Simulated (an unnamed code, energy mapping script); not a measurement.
# EuFe2P2: J from the energies of magnetic orders

Wanted: the magnetic order of EuFe2P2, its couplings and an estimate of its ordering temperature, by PBE+U (9 eV).

Program: the unnamed code. Level of theory: PBE with U = 9 eV on Eu f, ortho-atomic projectors; plane waves, U on orthogonalised atomic orbitals unless named otherwise, collinear spin, no spin–orbit coupling. Results are calculated unless marked as measured.

**What experiment says.**

For EuFe2P2, ThCr2Si2-type (polycrystal with trace Fe2P), “Magnetic ordering and dense Kondo behaviour in EuFe2P2” (2010, arxiv:1005.0516) gives, by magnetization, Arrott plot: ordering temperature (Curie temperature of Eu sublattice) 29 K [a second transition, possibly helimagnetic, follows at 26 K; earlier report gave 27 K].

Report form: the programs' logs are mostly left out.

### Step 1. Set-up

It takes space group I4/mmm (No. 139, tetragonal). Conventional cell: a = 3.776 Å, b = 3.776 Å, c = 10.802 Å, α = 90.00°, β = 90.00°, γ = 90.00°. Nearest to Eu lie 10 P at 3.13 to 3.77 Å and 8 Fe at 3.30 Å and 4 Eu at 3.78 Å. Nearest to Fe lie 4 P at 2.17 Å and 4 Fe at 2.67 Å and 4 Eu at 3.30 Å. Nearest to P lie 4 Fe at 2.17 Å and 5 Eu at 3.13 to 3.77 Å and 9 P at 3.26 to 3.78 Å. Farther neighbours are not listed.

The cell comes from a database of computed structures, and need not be the one that the compound takes in experiment.

The U corrects the self-interaction that lets semilocal functionals spread d and f electrons too far. Its value here is typed, not computed.

### Step 2. Seed run in the crystal's own cell

A corrected shell can settle in several orbital fillings. One parallel run, with an occupation width a fifth wider than the orders use, therefore is to supply the occupation matrices. All orders start from them.

input.yaml reads:

```yaml
crystal:
  lattice:
    - [-1.887986163, 1.887986163, 5.401146499]
    - [1.887986163, -1.887986163, 5.401146499]
    - [1.887986163, 1.887986163, -5.401146499]
  atoms:
    - { symbol: Eu, position: [0.0, 0.0, 0.0], spin: 7.0 }
    - { symbol: Fe, position: [0.75, 0.25, 0.5] }
    - { symbol: Fe, position: [0.25, 0.75, 0.5] }
    - { symbol: P, position: [0.65069117, 0.65069117, 0.0] }
    - { symbol: P, position: [0.34930883, 0.34930883, 0.0] }
magnetization:
  spin_polarized: true
kpoints:
  mp_grid: { grid: [12, 12, 12] }
hamiltonian:
  xc: pbe
  hubbard:
    sites: [{ species: Eu, l: f, u_eff: 9.0 }]
    projectors: ortho-atomic
scf:
  occupations: { method: fermi_dirac, width: 0.12 }
output:
  eigenvalues: true
```

Launch:

```
> dft run input.yaml --threads 4 --pin off --max-ram 8192MiB --backend cpu --events-out ev --progress --plain --runs-dir out
```

Elapsed: 2.8 min, on 4 threads of Arm Neoverse V2, shared host; peak memory 1.2 GiB.

Read from the output:

```
final state                       : ferromagnetic
electrons in the corrected shells : 6.957 e
largest moment                    : 6.922 μB
```

### Step 3. Run 1 (parallel; cell A, 10 atoms)

The parallel order is the zero of energy for this cell and mesh.

input.yaml reads:

```yaml
crystal:
  lattice:
    - [3.775972326, 0.0, 0.0]
    - [-1.887986163, 1.887986163, 5.401146499]
    - [0.0, -7.551944652, 0.0]
  atoms:
    - { symbol: Eu, position: [0.0, 0.0, 0.5], spin: 7.0 }
    - { symbol: Eu, position: [0.0, 0.0, 0.0], spin: 7.0 }
    - { symbol: Fe, position: [0.25, 0.5, 0.375] }
    - { symbol: Fe, position: [0.25, 0.5, 0.875] }
    - { symbol: Fe, position: [0.75, 0.5, 0.625] }
    - { symbol: Fe, position: [0.75, 0.5, 0.125] }
    - { symbol: P, position: [0.65069117, 0.30138234, 0.825345585] }
    - { symbol: P, position: [0.65069117, 0.30138234, 0.325345585] }
    - { symbol: P, position: [0.34930883, 0.69861766, 0.674654415] }
    - { symbol: P, position: [0.34930883, 0.69861766, 0.174654415] }
magnetization:
  spin_polarized: true
kpoints:
  mp_grid: { grid: [9, 9, 5] }
hamiltonian:
  xc: pbe
  hubbard:
    sites:
      - { species: Eu, l: f, u_eff: 9.0 }
      - { site: 0, l: f, u_eff: 9.0, starting_ns: [{ spin: up, occupation_matrix: eu1_major }, { spin: down, occupation_matrix: eu1_minor }] }
      - { site: 1, l: f, u_eff: 9.0, starting_ns: [{ spin: up, occupation_matrix: eu1_major }, { spin: down, occupation_matrix: eu1_minor }] }
    projectors: ortho-atomic
    occupation_matrices:
      eu1_major:
        matrix:
          - [0.995, 0.0, 0.0, 0.0, 0.0, 0.0, 0.0]
          - [0.0, 0.993, 0.0, 0.0, 0.0, -0.001, 0.0]
          - [0.0, 0.0, 0.993, 0.0, 0.0, 0.0, 0.001]
          - [0.0, 0.0, 0.0, 0.992, 0.0, 0.0, 0.0]
          - [0.0, 0.0, 0.0, 0.0, 0.987, 0.0, 0.0]
          - [0.0, -0.001, 0.0, 0.0, 0.0, 0.993, 0.0]
          - [0.0, 0.0, 0.001, 0.0, 0.0, 0.0, 0.993]
      eu1_minor:
        matrix:
          - [0.002, 0.0, 0.0, 0.0, 0.0, 0.0, 0.0]
          - [0.0, 0.002, 0.0, 0.0, 0.0, 0.0, 0.0]
          - [0.0, 0.0, 0.002, 0.0, 0.0, 0.0, 0.0]
          - [0.0, 0.0, 0.0, 0.001, 0.0, 0.0, 0.0]
          - [0.0, 0.0, 0.0, 0.0, 0.003, 0.0, 0.0]
          - [0.0, 0.0, 0.0, 0.0, 0.0, 0.001, 0.0]
          - [0.0, 0.0, 0.0, 0.0, 0.0, 0.0, 0.001]
scf:
  occupations: { method: fermi_dirac, width: 0.1 }
output:
  eigenvalues: true
```

Elapsed: 99 s, on 4 threads; peak memory 2.4 GiB; 6.1 min of CPU time.

Spin moment in the sphere by atom:

```csv
atom,spin moment in the sphere (μB)
Eu1,6.92
Eu2,6.92
Fe3,-0.04
Fe4,-0.04
Fe5,-0.04
Fe6,-0.04
P7,-0.02
P8,-0.02
P9,-0.02
P10,-0.02
```

The run ends ferromagnetic.

### Step 4. Order 2: compensated +−, cell A of 10 atoms

This order reverses 2 of the 4 neighbours at 3.78 Å, 4 of the 4 neighbours at 5.34 Å and 4 of the 8 neighbours at 6.03 Å, counted for an average magnetic atom.

input.yaml: that of step 3 with these lines changed.

```diff
@@ -7,3 +7,3 @@
     - { symbol: Eu, position: [0.0, 0.0, 0.5], spin: 7.0 }
-    - { symbol: Eu, position: [0.0, 0.0, 0.0], spin: 7.0 }
+    - { symbol: Eu, position: [0.0, 0.0, 0.0], spin: -7.0 }
     - { symbol: Fe, position: [0.25, 0.5, 0.375] }
@@ -26,3 +26,3 @@
       - { site: 0, l: f, u_eff: 9.0, starting_ns: [{ spin: up, occupation_matrix: eu1_major }, { spin: down, occupation_matrix: eu1_minor }] }
-      - { site: 1, l: f, u_eff: 9.0, starting_ns: [{ spin: up, occupation_matrix: eu1_major }, { spin: down, occupation_matrix: eu1_minor }] }
+      - { site: 1, l: f, u_eff: 9.0, starting_ns: [{ spin: up, occupation_matrix: eu1_minor }, { spin: down, occupation_matrix: eu1_major }] }
     projectors: ortho-atomic
```

The job ended after 38 s (4 threads; peak memory 2.3 GiB).

Spin moment in the sphere by atom:

```csv
atom,spin moment in the sphere (μB)
Eu1,6.91
Eu2,-6.91
Fe3,-0.02
Fe4,0.02
Fe5,-0.02
Fe6,0.02
P7,0.00
P8,0.00
P9,0.00
P10,0.00
```

The run ends antiferromagnetic, 7.16 meV a magnetic atom above the parallel order of its cell (energies taken at zero occupation width, not the printed F).

### Step 5. Run 3 (parallel; cell B, 10 atoms)

The parallel order again, as the reference for this cell.

This run holds the same structure in another cell (a 3.776 → 5.340 Å, b 6.025 → 5.340 Å, c 7.552 → 6.025 Å, α 108.3 → 90.0°, β 90.0 → 116.3°, γ 108.3 → 90.0°).

input.yaml reads:

```yaml
crystal:
  lattice:
    - [-3.775972326, 3.775972326, 0.0]
    - [3.775972326, 3.775972326, 0.0]
    - [1.887986163, -1.887986163, -5.401146499]
  atoms:
    - { symbol: Eu, position: [0.0, 0.0, 0.0], spin: 7.0 }
    - { symbol: Eu, position: [0.5, 0.5, 0.0], spin: 7.0 }
    - { symbol: Fe, position: [0.0, 0.25, 0.5] }
    - { symbol: Fe, position: [0.5, 0.75, 0.5] }
    - { symbol: Fe, position: [0.5, 0.25, 0.5] }
    - { symbol: Fe, position: [0.0, 0.75, 0.5] }
    - { symbol: P, position: [0.34930883, 0.0, 0.69861766] }
    - { symbol: P, position: [0.84930883, 0.5, 0.69861766] }
    - { symbol: P, position: [0.65069117, 0.0, 0.30138234] }
    - { symbol: P, position: [0.15069117, 0.5, 0.30138234] }
magnetization:
  spin_polarized: true
kpoints:
  mp_grid: { grid: [7, 6, 7] }
hamiltonian:
  xc: pbe
  hubbard:
    sites:
      - { species: Eu, l: f, u_eff: 9.0 }
      - { site: 0, l: f, u_eff: 9.0, starting_ns: [{ spin: up, occupation_matrix: eu1_major }, { spin: down, occupation_matrix: eu1_minor }] }
      - { site: 1, l: f, u_eff: 9.0, starting_ns: [{ spin: up, occupation_matrix: eu1_major }, { spin: down, occupation_matrix: eu1_minor }] }
    projectors: ortho-atomic
    occupation_matrices:
      eu1_major:
        matrix:
          - [0.995, 0.0, 0.0, 0.0, 0.0, 0.0, 0.0]
          - [0.0, 0.993, 0.0, 0.0, 0.0, -0.001, 0.0]
          - [0.0, 0.0, 0.993, 0.0, 0.0, 0.0, 0.001]
          - [0.0, 0.0, 0.0, 0.992, 0.0, 0.0, 0.0]
          - [0.0, 0.0, 0.0, 0.0, 0.987, 0.0, 0.0]
          - [0.0, -0.001, 0.0, 0.0, 0.0, 0.993, 0.0]
          - [0.0, 0.0, 0.001, 0.0, 0.0, 0.0, 0.993]
      eu1_minor:
        matrix:
          - [0.002, 0.0, 0.0, 0.0, 0.0, 0.0, 0.0]
          - [0.0, 0.002, 0.0, 0.0, 0.0, 0.0, 0.0]
          - [0.0, 0.0, 0.002, 0.0, 0.0, 0.0, 0.0]
          - [0.0, 0.0, 0.0, 0.001, 0.0, 0.0, 0.0]
          - [0.0, 0.0, 0.0, 0.0, 0.003, 0.0, 0.0]
          - [0.0, 0.0, 0.0, 0.0, 0.0, 0.001, 0.0]
          - [0.0, 0.0, 0.0, 0.0, 0.0, 0.0, 0.001]
scf:
  occupations: { method: fermi_dirac, width: 0.1 }
output:
  eigenvalues: true
```

It took 56 s on 4 threads; peak memory 1.6 GiB.

The run ends ferromagnetic. For each magnetic atom its energy differs from the parallel run of the first cell by 0.57 meV, an error that one common reference would have brought in.

### Step 6. Run 4 (compensated +−; cell B, 10 atoms)

This order reverses 4 of the 4 neighbours at 3.78 Å, 0 of the 4 neighbours at 5.34 Å and 4 of the 8 neighbours at 6.03 Å, counted for an average magnetic atom.

input.yaml: that of step 5 with these lines changed.

```diff
@@ -7,3 +7,3 @@
     - { symbol: Eu, position: [0.0, 0.0, 0.0], spin: 7.0 }
-    - { symbol: Eu, position: [0.5, 0.5, 0.0], spin: 7.0 }
+    - { symbol: Eu, position: [0.5, 0.5, 0.0], spin: -7.0 }
     - { symbol: Fe, position: [0.0, 0.25, 0.5] }
@@ -26,3 +26,3 @@
       - { site: 0, l: f, u_eff: 9.0, starting_ns: [{ spin: up, occupation_matrix: eu1_major }, { spin: down, occupation_matrix: eu1_minor }] }
-      - { site: 1, l: f, u_eff: 9.0, starting_ns: [{ spin: up, occupation_matrix: eu1_major }, { spin: down, occupation_matrix: eu1_minor }] }
+      - { site: 1, l: f, u_eff: 9.0, starting_ns: [{ spin: up, occupation_matrix: eu1_minor }, { spin: down, occupation_matrix: eu1_major }] }
     projectors: ortho-atomic
```

It took 21 s on 4 threads; peak memory 1.5 GiB.

The run ends antiferromagnetic, 8.52 meV a magnetic atom above the parallel order of its cell (energies taken at zero occupation width, not the printed F).

### Step 7. Run 5 (parallel; cell C, 10 atoms)

This run holds the same structure in another cell (a 5.340 → 3.776 Å, b 5.340 → 3.776 Å, c 6.025 → 10.802 Å, β 116.3 → 90.0°).

input.yaml reads:

```yaml
crystal:
  lattice:
    - [0.0, -3.775972326, 0.0]
    - [-3.775972326, 0.0, 0.0]
    - [0.0, 0.0, -10.802292998]
  atoms:
    - { symbol: Eu, position: [0.5, 0.5, 0.5], spin: 7.0 }
    - { symbol: Eu, position: [0.0, 0.0, 0.0], spin: 7.0 }
    - { symbol: Fe, position: [0.0, 0.5, 0.25] }
    - { symbol: Fe, position: [0.5, 0.0, 0.75] }
    - { symbol: Fe, position: [0.5, 0.0, 0.25] }
    - { symbol: Fe, position: [0.0, 0.5, 0.75] }
    - { symbol: P, position: [0.5, 0.5, 0.84930883] }
    - { symbol: P, position: [0.0, 0.0, 0.34930883] }
    - { symbol: P, position: [0.5, 0.5, 0.15069117] }
    - { symbol: P, position: [0.0, 0.0, 0.65069117] }
magnetization:
  spin_polarized: true
kpoints:
  mp_grid: { grid: [8, 8, 3] }
hamiltonian:
  xc: pbe
  hubbard:
    sites:
      - { species: Eu, l: f, u_eff: 9.0 }
      - { site: 0, l: f, u_eff: 9.0, starting_ns: [{ spin: up, occupation_matrix: eu1_major }, { spin: down, occupation_matrix: eu1_minor }] }
      - { site: 1, l: f, u_eff: 9.0, starting_ns: [{ spin: up, occupation_matrix: eu1_major }, { spin: down, occupation_matrix: eu1_minor }] }
    projectors: ortho-atomic
    occupation_matrices:
      eu1_major:
        matrix:
          - [0.995, 0.0, 0.0, 0.0, 0.0, 0.0, 0.0]
          - [0.0, 0.993, 0.0, 0.0, 0.0, -0.001, 0.0]
          - [0.0, 0.0, 0.993, 0.0, 0.0, 0.0, 0.001]
          - [0.0, 0.0, 0.0, 0.992, 0.0, 0.0, 0.0]
          - [0.0, 0.0, 0.0, 0.0, 0.987, 0.0, 0.0]
          - [0.0, -0.001, 0.0, 0.0, 0.0, 0.993, 0.0]
          - [0.0, 0.0, 0.001, 0.0, 0.0, 0.0, 0.993]
      eu1_minor:
        matrix:
          - [0.002, 0.0, 0.0, 0.0, 0.0, 0.0, 0.0]
          - [0.0, 0.002, 0.0, 0.0, 0.0, 0.0, 0.0]
          - [0.0, 0.0, 0.002, 0.0, 0.0, 0.0, 0.0]
          - [0.0, 0.0, 0.0, 0.001, 0.0, 0.0, 0.0]
          - [0.0, 0.0, 0.0, 0.0, 0.003, 0.0, 0.0]
          - [0.0, 0.0, 0.0, 0.0, 0.0, 0.001, 0.0]
          - [0.0, 0.0, 0.0, 0.0, 0.0, 0.0, 0.001]
scf:
  occupations: { method: fermi_dirac, width: 0.1 }
output:
  eigenvalues: true
```

It took 21 s on 4 threads; peak memory 1.1 GiB.

The run ends ferromagnetic. For each magnetic atom its energy differs from the parallel run of the first cell by 3.70 meV, an error that one common reference would have brought in.

### Step 8. Compensated +− start in cell C (10 atoms)

This order reverses 0 of the 4 neighbours at 3.78 Å, 0 of the 4 neighbours at 5.34 Å and 8 of the 8 neighbours at 6.03 Å, counted for an average magnetic atom.

input.yaml: that of step 7 with these lines changed.

```diff
@@ -7,3 +7,3 @@
     - { symbol: Eu, position: [0.5, 0.5, 0.5], spin: 7.0 }
-    - { symbol: Eu, position: [0.0, 0.0, 0.0], spin: 7.0 }
+    - { symbol: Eu, position: [0.0, 0.0, 0.0], spin: -7.0 }
     - { symbol: Fe, position: [0.0, 0.5, 0.25] }
@@ -26,3 +26,3 @@
       - { site: 0, l: f, u_eff: 9.0, starting_ns: [{ spin: up, occupation_matrix: eu1_major }, { spin: down, occupation_matrix: eu1_minor }] }
-      - { site: 1, l: f, u_eff: 9.0, starting_ns: [{ spin: up, occupation_matrix: eu1_major }, { spin: down, occupation_matrix: eu1_minor }] }
+      - { site: 1, l: f, u_eff: 9.0, starting_ns: [{ spin: up, occupation_matrix: eu1_minor }, { spin: down, occupation_matrix: eu1_major }] }
     projectors: ortho-atomic
```

Wall time 18 s (4 threads); peak memory 1.1 GiB.

The run ends antiferromagnetic, 3.52 meV a magnetic atom above the parallel order of its cell (energies taken at zero occupation width, not the printed F).

### Step 9. Order 7: parallel, cell D of 15 atoms

input.yaml reads:

```yaml
crystal:
  lattice:
    - [3.775972326, -3.775972326, 0.0]
    - [1.887986163, -1.887986163, -5.401146499]
    - [7.551944652, 3.775972326, 0.0]
  atoms:
    - { symbol: Eu, position: [0.0, 0.0, 0.0], spin: 7.0 }
    - { symbol: Eu, position: [0.333333333, 0.0, 0.333333333], spin: 7.0 }
    - { symbol: Eu, position: [0.666666667, 0.0, 0.666666667], spin: 7.0 }
    - { symbol: Fe, position: [0.916666667, 0.5, 0.166666667] }
    - { symbol: Fe, position: [0.25, 0.5, 0.5] }
    - { symbol: Fe, position: [0.583333333, 0.5, 0.833333333] }
    - { symbol: Fe, position: [0.416666667, 0.5, 0.166666667] }
    - { symbol: Fe, position: [0.75, 0.5, 0.5] }
    - { symbol: Fe, position: [0.083333333, 0.5, 0.833333333] }
    - { symbol: P, position: [0.65069117, 0.69861766, 0.0] }
    - { symbol: P, position: [0.984024503, 0.69861766, 0.333333333] }
    - { symbol: P, position: [0.317357837, 0.69861766, 0.666666667] }
    - { symbol: P, position: [0.34930883, 0.30138234, 0.0] }
    - { symbol: P, position: [0.682642163, 0.30138234, 0.333333333] }
    - { symbol: P, position: [0.015975497, 0.30138234, 0.666666667] }
magnetization:
  spin_polarized: true
kpoints:
  mp_grid: { grid: [7, 7, 7] }
hamiltonian:
  xc: pbe
  hubbard:
    sites:
      - { species: Eu, l: f, u_eff: 9.0 }
      - { site: 0, l: f, u_eff: 9.0, starting_ns: [{ spin: up, occupation_matrix: eu1_major }, { spin: down, occupation_matrix: eu1_minor }] }
      - { site: 1, l: f, u_eff: 9.0, starting_ns: [{ spin: up, occupation_matrix: eu1_major }, { spin: down, occupation_matrix: eu1_minor }] }
      - { site: 2, l: f, u_eff: 9.0, starting_ns: [{ spin: up, occupation_matrix: eu1_major }, { spin: down, occupation_matrix: eu1_minor }] }
    projectors: ortho-atomic
    occupation_matrices:
      eu1_major:
        matrix:
          - [0.995, 0.0, 0.0, 0.0, 0.0, 0.0, 0.0]
          - [0.0, 0.993, 0.0, 0.0, 0.0, -0.001, 0.0]
          - [0.0, 0.0, 0.993, 0.0, 0.0, 0.0, 0.001]
          - [0.0, 0.0, 0.0, 0.992, 0.0, 0.0, 0.0]
          - [0.0, 0.0, 0.0, 0.0, 0.987, 0.0, 0.0]
          - [0.0, -0.001, 0.0, 0.0, 0.0, 0.993, 0.0]
          - [0.0, 0.0, 0.001, 0.0, 0.0, 0.0, 0.993]
      eu1_minor:
        matrix:
          - [0.002, 0.0, 0.0, 0.0, 0.0, 0.0, 0.0]
          - [0.0, 0.002, 0.0, 0.0, 0.0, 0.0, 0.0]
          - [0.0, 0.0, 0.002, 0.0, 0.0, 0.0, 0.0]
          - [0.0, 0.0, 0.0, 0.001, 0.0, 0.0, 0.0]
          - [0.0, 0.0, 0.0, 0.0, 0.003, 0.0, 0.0]
          - [0.0, 0.0, 0.0, 0.0, 0.0, 0.001, 0.0]
          - [0.0, 0.0, 0.0, 0.0, 0.0, 0.0, 0.001]
scf:
  occupations: { method: fermi_dirac, width: 0.1 }
output:
  eigenvalues: true
```

The job ended after 91 s (4 threads; peak memory 3.1 GiB).

The run ends ferromagnetic. For each magnetic atom its energy differs from the parallel run of the first cell by 1.07 meV, an error that one common reference would have brought in.

(Continued in part 2 of 2.)

[Logs and program files are shortened in this print: banners, set-up blocks, solver, clock and traceback lines can be left out without a mark of their own.]

[Logs are printed without paths, hosts, clocks, repeated set-up lines and the standing remarks that a program may print on its own settings, such as how far it seeks lower states.]

[Hosts, paths, dates, database ids (printed as entryN), source tags and the programs' standing remarks are cut or masked in the printed files.]

[Where a cell is said to come from a database of computed structures, the database is the Materials Project.]
